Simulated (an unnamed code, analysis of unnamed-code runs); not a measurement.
## Where Y_Al puts its levels in the gap of Al2O3 (R-3c)

Aim: at which Fermi levels does Y_Al in Al2O3 (R-3c) change its charge? The model is a cell of 80 host atoms with 1 Al taken out and 1 Y put in.

Calculated with the unnamed code; place-levels on PBE runs: charge-transition levels and formation energies with image-charge correction and potential alignment at the atomic sites; PAW set soft_1.

Experimental background.

For Al2O3, alpha (corundum) (high-purity reference sample), “Multi-petahertz electron interference in Cr:Al2O3 solid-state material” (2018, pmc:5906618) quotes earlier work: band gap (optical band gap of host from absorption) 8.7 eV [literature value quoted for a high-purity sample; optical absorption edge, temperature …].

### Step 1. Set-up

The cell holds 80 atoms: 31 Al, 1 Y and 48 O. Its edges and angles: a = 10.361 Å, b = 10.361 Å, c = 10.361 Å, α = 55.3°, β = 55.3°, γ = 55.3°. It derives from Al2O3 (space group R-3c). Nearest the centre at fractional (0.426, 0.426, 0.426): Y2 at 0.00 Å, O49 at 1.87 Å, O26 at 1.87 Å, O20 at 1.87 Å, O18 at 1.99 Å, O25 at 1.99 Å, O47 at 1.99 Å, Al1 at 2.68 Å.

Known beforehand: the electronic dielectric constant, (3.29, 3.29, 3.26), and the static one, (9.66, 9.66, 11.75), from a response run on this crystal (DFPT, PBEsol) at that run's own cell.

The cell's shortest repeat is 9.6 Å.

### Step 2. Charge states

Levels follow from differences of total energies between charge states, each relaxed by itself.

Each atom starts 0.05 Å or so off its site in a random direction: a symmetric start keeps its symmetry, and would miss off-centre moves and Jahn–Teller distortions. Forces are taken at the zone centre alone. The cell holds 1 electron fewer than the neutral one, with a uniform background that keeps it neutral on the whole. The electron count is odd, so at least one spin is unpaired; this run locks the moment at 1 μB.

The sampling was tested on the host first: at the k-points planned (1x1x1 Gamma-centred) its energy lies 0.006 eV an atom from the dense-mesh value, under the bound of 0.02 eV set for this test; that bounds the host's error, not the defect's.

One of the inputs; charge, spin and start change from state to state.

The input, qp1_M1.relax_smeared/input.yaml:

```yaml
crystal:
  lattice:
    - [4.80788353, 2.77583285, 8.7484142]
    - [-4.80788353, 2.77583285, 8.7484142]
    - [0.0, -5.5516657, 8.7484142]
  atoms:
    - { symbol: Al, position: [0.32394385, 0.32394385, 0.32394385] }
    - { symbol: "Y", position: [0.42605615, 0.42605615, 0.42605615] }
    - { symbol: Al, position: [0.07394385, 0.07394385, 0.07394385] }
    - { symbol: Al, position: [0.17605615, 0.17605615, 0.17605615] }
    - { symbol: O, position: [0.22192543, 0.02807457, 0.375] }
    - { symbol: O, position: [0.47192543, 0.125, 0.27807457] }
    - { symbol: O, position: [0.02807457, 0.375, 0.22192543] }
    - { symbol: O, position: [0.375, 0.22192543, 0.02807457] }
    - { symbol: O, position: [0.125, 0.27807457, 0.47192543] }
    - { symbol: O, position: [0.27807457, 0.47192543, 0.125] }
    - { symbol: Al, position: [0.32394385, 0.32394385, 0.82394385] }
    - { symbol: Al, position: [0.42605615, 0.42605615, 0.92605615] }
    - { symbol: Al, position: [0.07394385, 0.07394385, 0.57394385] }
    - { symbol: Al, position: [0.17605615, 0.17605615, 0.67605615] }
    - { symbol: O, position: [0.22192543, 0.02807457, 0.875] }
    - { symbol: O, position: [0.47192543, 0.125, 0.77807457] }
    - { symbol: O, position: [0.02807457, 0.375, 0.72192543] }
    - { symbol: O, position: [0.375, 0.22192543, 0.52807457] }
    - { symbol: O, position: [0.125, 0.27807457, 0.97192543] }
    - { symbol: O, position: [0.27807457, 0.47192543, 0.625] }
    - { symbol: Al, position: [0.32394385, 0.82394385, 0.32394385] }
    - { symbol: Al, position: [0.42605615, 0.92605615, 0.42605615] }
    - { symbol: Al, position: [0.07394385, 0.57394385, 0.07394385] }
    - { symbol: Al, position: [0.17605615, 0.67605615, 0.17605615] }
    - { symbol: O, position: [0.22192543, 0.52807457, 0.375] }
    - { symbol: O, position: [0.47192543, 0.625, 0.27807457] }
    - { symbol: O, position: [0.02807457, 0.875, 0.22192543] }
    - { symbol: O, position: [0.375, 0.72192543, 0.02807457] }
    - { symbol: O, position: [0.125, 0.77807457, 0.47192543] }
    - { symbol: O, position: [0.27807457, 0.97192543, 0.125] }
    - { symbol: Al, position: [0.32394385, 0.82394385, 0.82394385] }
    - { symbol: Al, position: [0.42605615, 0.92605615, 0.92605615] }
    - { symbol: Al, position: [0.07394385, 0.57394385, 0.57394385] }
    - { symbol: Al, position: [0.17605615, 0.67605615, 0.67605615] }
    - { symbol: O, position: [0.22192543, 0.52807457, 0.875] }
    - { symbol: O, position: [0.47192543, 0.625, 0.77807457] }
    - { symbol: O, position: [0.02807457, 0.875, 0.72192543] }
    - { symbol: O, position: [0.375, 0.72192543, 0.52807457] }
    - { symbol: O, position: [0.125, 0.77807457, 0.97192543] }
    - { symbol: O, position: [0.27807457, 0.97192543, 0.625] }
    - { symbol: Al, position: [0.82394385, 0.32394385, 0.32394385] }
    - { symbol: Al, position: [0.92605615, 0.42605615, 0.42605615] }
    - { symbol: Al, position: [0.57394385, 0.07394385, 0.07394385] }
    - { symbol: Al, position: [0.67605615, 0.17605615, 0.17605615] }
    - { symbol: O, position: [0.72192543, 0.02807457, 0.375] }
    - { symbol: O, position: [0.97192543, 0.125, 0.27807457] }
    - { symbol: O, position: [0.52807457, 0.375, 0.22192543] }
    - { symbol: O, position: [0.875, 0.22192543, 0.02807457] }
    - { symbol: O, position: [0.625, 0.27807457, 0.47192543] }
    - { symbol: O, position: [0.77807457, 0.47192543, 0.125] }
    - { symbol: Al, position: [0.82394385, 0.32394385, 0.82394385] }
    - { symbol: Al, position: [0.92605615, 0.42605615, 0.92605615] }
    - { symbol: Al, position: [0.57394385, 0.07394385, 0.57394385] }
    - { symbol: Al, position: [0.67605615, 0.17605615, 0.67605615] }
[... 6 lines left out ...]
    - { symbol: Al, position: [0.82394385, 0.82394385, 0.32394385] }
    - { symbol: Al, position: [0.92605615, 0.92605615, 0.42605615] }
    - { symbol: Al, position: [0.57394385, 0.57394385, 0.07394385] }
    - { symbol: Al, position: [0.67605615, 0.67605615, 0.17605615] }
[... 4 lines left out ...]
    - { symbol: O, position: [0.625, 0.77807457, 0.47192543] }
    - { symbol: O, position: [0.77807457, 0.97192543, 0.125] }
    - { symbol: Al, position: [0.82394385, 0.82394385, 0.82394385] }
    - { symbol: Al, position: [0.92605615, 0.92605615, 0.92605615] }
    - { symbol: Al, position: [0.57394385, 0.57394385, 0.57394385] }
    - { symbol: Al, position: [0.67605615, 0.67605615, 0.67605615] }
    - { symbol: O, position: [0.72192543, 0.52807457, 0.875] }
    - { symbol: O, position: [0.97192543, 0.625, 0.77807457] }
    - { symbol: O, position: [0.52807457, 0.875, 0.72192543] }
    - { symbol: O, position: [0.875, 0.72192543, 0.52807457] }
    - { symbol: O, position: [0.625, 0.77807457, 0.97192543] }
    - { symbol: O, position: [0.77807457, 0.97192543, 0.625] }
  host:
    repeats: [2, 2, 2]
    atoms:
      - { symbol: Al, position: [0.64788771, 0.64788771, 0.64788771] }
      - { symbol: Al, position: [0.85211229, 0.85211229, 0.85211229] }
      # ... 8 more atoms of the perfect host
total_charge: 1
basis:
  ecutwfc: 420
  xc_grid: 2
hamiltonian:
  xc: pbe
  pseudopotentials: { kind: paw, paw: { folder: soft_1 } }
kpoints:
  mp_grid: { grid: [1, 1, 1] }
magnetization:
  spin_polarized: true
  initial_magnetization: 1
  spin_locking: { lock_magnetization: hard }
scf:
  occupations: { method: fermi_dirac, width: 0.01 }
  max_iter: 80
output:
  forces: true
  charged_corrections:
    epsilon: [3.29, 3.29, 3.26]
    static_epsilon: [9.66, 9.66, 11.75]
    defect_position: [0.426056, 0.426056, 0.426056]
relax:
  f_tol: 0.01
  max_steps: 80
  random_displacement: { amplitude: 0.05, seed: 468 }
checkpoint:
  write: "../qp1_M1.relax_smeared.run"
  compress: false
  write_wavefunctions: true
  write_every: 100000
```

Command:

```bash
> dft run input.yaml --threads 4 --pin off --max-ram 7536MiB --backend cpu --events-out ev --progress --plain --runs-dir out
```

The run of this state that the levels use, under PBE:

The input, qp1_M1.point/input.yaml:

```yaml
crystal:
  checkpoint: "../qp1_M1.relax_smeared.run"
  host: checkpoint
total_charge: 1
basis:
  ecutwfc: 420
  xc_grid: 2
hamiltonian:
  xc: pbe
  pseudopotentials: { kind: paw, paw: { folder: soft_1 } }
kpoints:
  mp_grid: { grid: [1, 1, 1] }
magnetization:
  spin_polarized: true
  initial_magnetization: 1
  spin_locking: { lock_magnetization: hard }
scf:
  occupations: { method: fermi_dirac, width: 0.01 }
  max_iter: 80
output:
  forces: true
  eigenvalues: true
  charged_corrections:
    epsilon: [3.29, 3.29, 3.26]
    static_epsilon: [9.66, 9.66, 11.75]
    defect_position: [0.426056, 0.426056, 0.426056]
  eigenstates: { localisation: true }
  populations: true
  efg: {}
  band_densities: [{ bands: [v1, v1] }, { bands: [c1, c1] }]
  write_density: true
  write_potential: true
  volumetric_format: npy
  elf: true
checkpoint:
  read: "../qp1_M1.relax_smeared.run"
  write: "../qp1_M1.point.run"
  compress: false
  write_wavefunctions: false
  write_every: 100000
```

Relaxations under PBE at the zone centre alone; times on 4 threads of Arm Neoverse V1, shared host:

| charge | moment (μB) | occupations | outcome | steps | largest displacement against the far atoms (Å) | time |
| --- | --- | --- | --- | --- | --- | --- |
| 0 | 0 | fermi-dirac | converged | 6 | 0.32 | 27 s |
| +1 | 1 | fermi-dirac | converged | 10 | 0.33 | 2.8 min |

Single points under PBE at the zone centre alone; times on 4 threads of Arm Neoverse V1, shared host:

| charge | moment (μB) | occupations | outcome | time |
| --- | --- | --- | --- | --- |
| 0 | 0 | fermi-dirac | converged | 4.7 s |
| +1 | 1 | fermi-dirac | converged | 16 s |

Distances (Å) from Y2 to the nearest atoms after relaxation with PBE:

| charge | moment (μB) | 1. | 2. | 3. | 4. | 5. | 6. |
| --- | --- | --- | --- | --- | --- | --- | --- |
| 0 | 0 | O 2.07 | O 2.07 | O 2.07 | O 2.30 | O 2.30 | O 2.30 |
| +1 | 1 | O 2.08 | O 2.08 | O 2.08 | O 2.29 | O 2.29 | O 2.30 |

### Step 3. place-levels, PBE

A charged cell interacts with its images and the background, and its potential has another zero than the host's. place-levels removes the first by a point-charge model, screened by the static dielectric constant since the ions have relaxed around the charge, and the second by comparing potentials at atoms far from the defect.

The host is a run of the defect-free crystal in the same cutoffs, grids and k-points, so that basis and sampling errors cancel in part in the differences. The host is run in a cell of 10 atoms on a matching mesh. Its band edges are searched through the zone by a band path, so the gap is smaller than, or equal to, that on the mesh. Chemical potentials are energies per atom of Al (fcc) and Y (hcp), run with the same functional and cutoff.

The input, levels.point.yaml:

```yaml
host:
  run: host.point.run
states: [q0.point.run, qp1_M1.point.run]
geometry_from:
  q0.point.run: q0.relax_smeared.run
  qp1_M1.point.run: qp1_M1.relax_smeared.run
  host.point.run: host.relax.run
chemical_potentials:
  Al:
    energy: -537.508808
    dataset: <sha256 of the dataset>
  "Y":
    energy: -3848.689852
    dataset: "<sha256 of the dataset>"
epsilon: [3.29, 3.29, 3.26]
static_epsilon: [9.66, 9.66, 11.75]
vertical:
  - { from: qp1_M1.point.run, to: qp1_M1.point_neutral.run }
```

Command:

```bash
> dft place-levels levels.point.yaml -- --threads 4 --pin off --max-ram 7536MiB
```

Numbers of over 12 decimals in the logs are rounded to 6 here.

Log:

```text
[... repeated set-up lines and file paths are left out, and long positions are rounded to six places ...]
(+1/0) 0.000 eV above the valence edge (-0.021 eV without the band-filling correction), 5.851 eV under the conduction edge
formation energy of charge +1: +0.902 eV with the Fermi level at the valence edge
formation energy of charge 0: +0.902 eV with the Fermi level at the valence edge
vertical +1 to 0: no energy, since no alignment is typed
  the change from vertical[0].from (qp1_M1.point.run) to vertical[0].to (qp1_M1.point_neutral.run): by its potential at epsilon [3.29, 3.29, 3.26] it stands at 0.599 0.584 0.570, with an rms radius of about 4.1 Å (2.4 2.4 2.3 Å across the planes of the cell's [...]
  edges by pbe, gap 5.851 eV; the host is sampled to repeats of 9.62 Å
  the defect's cells are sampled to repeats of 9.62 Å, like sampling
  charge +1: -47874.4050 eV with its correction of +0.464 eV, at epsilon [9.66, 9.66, 11.75], aligned at sites: +0.2374 eV, mean over 29 atomic sites at or beyond 4.81 Å from the defect at [0.4261, 0.4261, 0.4261], with +0.000000 for the charge's moments and [...]
  states[1] (qp1_M1.point.run): levels filled in part (TS 0.014 eV): its energy is of no whole electron's
  charge 0: +0.000 eV for its dipole among its images, +0.000 omitted
  of states[1] (qp1_M1.point.run): it parts from the run at its places by a charge that spreads by about 2.4 Å along one vector (1.4 Å or more is wide), by its potential at epsilon [3.29, 3.29, 3.26], taken for that of held ions (one typed too small widens [...]
  of states[0] (q0.point.run): its only k-point is the zone centre, where a defect's energies can be off by tenths of an eV or more: see "From the zone centre to a mesh" in the quickstart; [...]
  vertical[0].from (qp1_M1.point.run): levels filled in part (TS 0.014 eV): its energy is of no whole electron's
  of vertical[0].from (qp1_M1.point.run): its only k-point is the zone centre, where a defect's energies can be off by tenths of an eV or more: see "From the zone centre to a mesh" in the quickstart; [...]
  of vertical[0].to (qp1_M1.point_neutral.run): its only k-point is the zone centre, where a defect's energies can be off by tenths of an eV or more: see "From the zone centre to a mesh" in the quickstart; [...]
```

Elapsed: 0.22 s, on 4 threads of Arm Neoverse V1, shared host.

Levels between the charges placed, in eV above the valence top:

|  | gap (eV) | (+1/0) |
| --- | --- | --- |
| PBE | 5.85 | 0.00 |

Corrections by state:

| charge | moment (μB) | image terms and alignment (eV) | band filling (eV) | ε used | over the lowest of its charge, as the program ranks them, band filling apart (eV) |
| --- | --- | --- | --- | --- | --- |
| +1 | 1.0 | 0.464 | -0.021 | principal values (9.66, 9.66, 11.75) | 0.000 |
| 0 | 0.0 | 0.000 | - | - | 0.000 |

The charged structures listed were also run neutral, and place-levels reads from each pair, by the potential or the spins, how wide the charge is by which they differ; that can be the carrier of either run.

| charge | rms radius (Å) | spread where it is widest against the cell (Å) | wide from (Å) | reading |
| --- | --- | --- | --- | --- |
| +1 | 4.1 | 2.43 | 1.37 | wide |

The neutral runs of these pairs need not share the spin of the lowest neutral state, and very wide values only mean spread over the cell.

From the program's caveats on the states, each cut to its opening words:

- charge +1 (1 μB): it parts from the run at its places by a charge that spreads by about 2.4 Å along one vector (1.4 Å or more is wide), by its potential at epsilon [3.29, 3.29, [...]
- charge +1 (1 μB), 0: its only k-point is the zone centre, where a defect's energies can be off by tenths of an eV or more
- charge +1 (1 μB): a band-filling correction moves a carrier to the host's band edge, which changes its energy by -0.021 eV
- charge +1 (1 μB): its alignment with the host at atomic sites is doubtful: the mean over the far sites moves by -0.0717 eV from their farther parts to their nearer, more than [...]
- charge +1 (1 μB): its displacements don't fall off away from the defect: farther atoms stand 0.019 Å off the host's places
- charge +1 (1 μB): flagged: stability check not made
- charge 0: its alignment with the host at atomic sites is doubtful: the mean over the far sites moves by -0.0830 eV from their farther parts to their nearer, more than [...]
- charge 0: its displacements don't fall off away from the defect: farther atoms stand 0.018 Å off the host's places

The host's formation energy from the elements is -2.977 eV per atom; it sets how far the chemical potentials can move.

Formation energies (eV), Al-rich (Δμ(Al) = 0.00 eV, Δμ(O) = -4.96 eV, Δμ(Y) = 0.00 eV):

| charge | Fermi level at the valence top | at the conduction bottom |
| --- | --- | --- |
| +1 | 0.90 | 6.75 |
| 0 | 0.90 | 0.90 |

Formation energies (eV), O-rich (Δμ(O) = 0.00 eV, Δμ(Al) = -7.44 eV, Δμ(Y) = 0.00 eV):

| charge | Fermi level at the valence top | at the conduction bottom |
| --- | --- | --- |
| +1 | -6.54 | -0.69 |
| 0 | -6.54 | -6.54 |

### Step 4. What a wrong or other choice does

In this try the input is made faulty on purpose, to show what that does.

Another version of the file is tried.

levels.try0.yaml is levels.point.yaml with these lines changed:

```diff
-  Al:
-    energy: -537.508808
-    dataset: <sha256 of the dataset>
-  "Y":
-    energy: -3848.689852
-    dataset: "<sha256 of the dataset>"
+  Al: -537.508808
+  "Y": -3848.689852
```

Command:

```bash
> dft place-levels levels.try0.yaml -- --threads 4 --pin off --max-ram 7536MiB
```

Log:

```text
Error: YAML parse error: error: line 9 column 3: chemical_potentials.Al: expected a mapping of `energy` and `dataset` (the content sha256 that the runs behind the energy print of the element's pseudopotential file), got a number
  --> <input>:9:3
   |
 7 |   host.point.run: host.relax.run
 8 | chemical_potentials:
 9 |   Al: -537.508808
   |   ^ chemical_potentials.Al: expected a mapping of `energy` and `dataset` (the content sha256 that the runs behind the energy print of the element's pseudopotential file), got a number
10 |   "Y": -3848.689852
11 | epsilon: [3.29, 3.29, 3.26]
   |
```

Run time: 0.01 s. Hardware: 4 threads of Arm Neoverse V1, shared host.

The change: chemical potentials as bare numbers.

No levels were formed: the file was rejected.

### Step 5. Summary of results

```json
{"gap of the host": "5.85 eV (PBE)", "level (plus 1/0)": "0.00 eV above the valence top (-0.02 eV above the valence top without the band-filling term)", "lowest of the charges placed, just above the valence top (0.02 eV)": "0", "lowest of the charges placed, just below the conduction bottom (0.02 eV)": "0", "lowest formation energy at mid-gap of the charges run, Al-rich": "0.90 eV", "lowest formation energy at mid-gap of the charges run, O-rich": "-6.54 eV"}
```

Of the charges placed (0 and +1), 0 is the lowest from 0.02 eV above the valence top to 0.02 eV below the conduction bottom, a gap of 5.85 eV. Charges below 0 were not placed, so these runs say nothing of levels that involve them. States placed: +1 at 1 μB; 0 at 0 μB. Other spin states or structures, where not listed, weren't placed. The program finds carriers beyond a band edge of the host and adds a band-filling term at charge +1 (-0.02 eV); steps to such a charge show no bound level, and a defect level inside a band would be read the same way. Y is taken at its element; compounds, which aren't counted here, bound the chemical potentials and would shift these formation energies. The lowest formation energy (O-rich) is negative across the gap, so the defect would form by itself: these chemical potentials lie beyond what competing compounds allow, or the host is unstable against it. The program doubts the alignment of potentials for at least one state, a sign that the cell is small. Limits: sampling at the zone centre alone can move energies of charged and open-shell states by tenths of an eV or more in cells of this size; PBE makes the gap too small and tends to spread out bound carriers; where a gas molecule sets a chemical potential or the host's formation energy, its binding is uncorrected.

Calculation against experiment:

| quantity | measured | PBE |
| --- | --- | --- |
| band gap (least gap of the host; the measured gap is an optical one, which needn't be the least gap) (eV) | 8.7 | 5.85 (-2.85 eV) |

Measured values from pmc:5906618 (2018).

**Verdict.** The band gap is off by -2.85 eV: a clear miss. Local and semilocal functionals usually give gaps below the measured ones. An optical gap can lie under the band gap by the exciton's binding. Zero-point and thermal motion shift the measured gap.

[Logs are printed without paths, hosts, clocks, repeated set-up lines and the standing remarks that a program may print on its own settings, such as how far it seeks lower states.]

[Hosts, paths, dates, database ids (printed as entryN), source tags and the programs' standing remarks are cut or masked in the printed files.]

[Where a table of states has a column of steps, it counts the stored structures, which are thinned; the runs took as many ionic steps or more.]

[A defect's name tells the site on which it was built; relaxed atoms can leave that site.]

[For some hosts the program warned that the k-mesh of the response run may be too coarse for force constants and the static dielectric constant; such warnings are not shown here.]
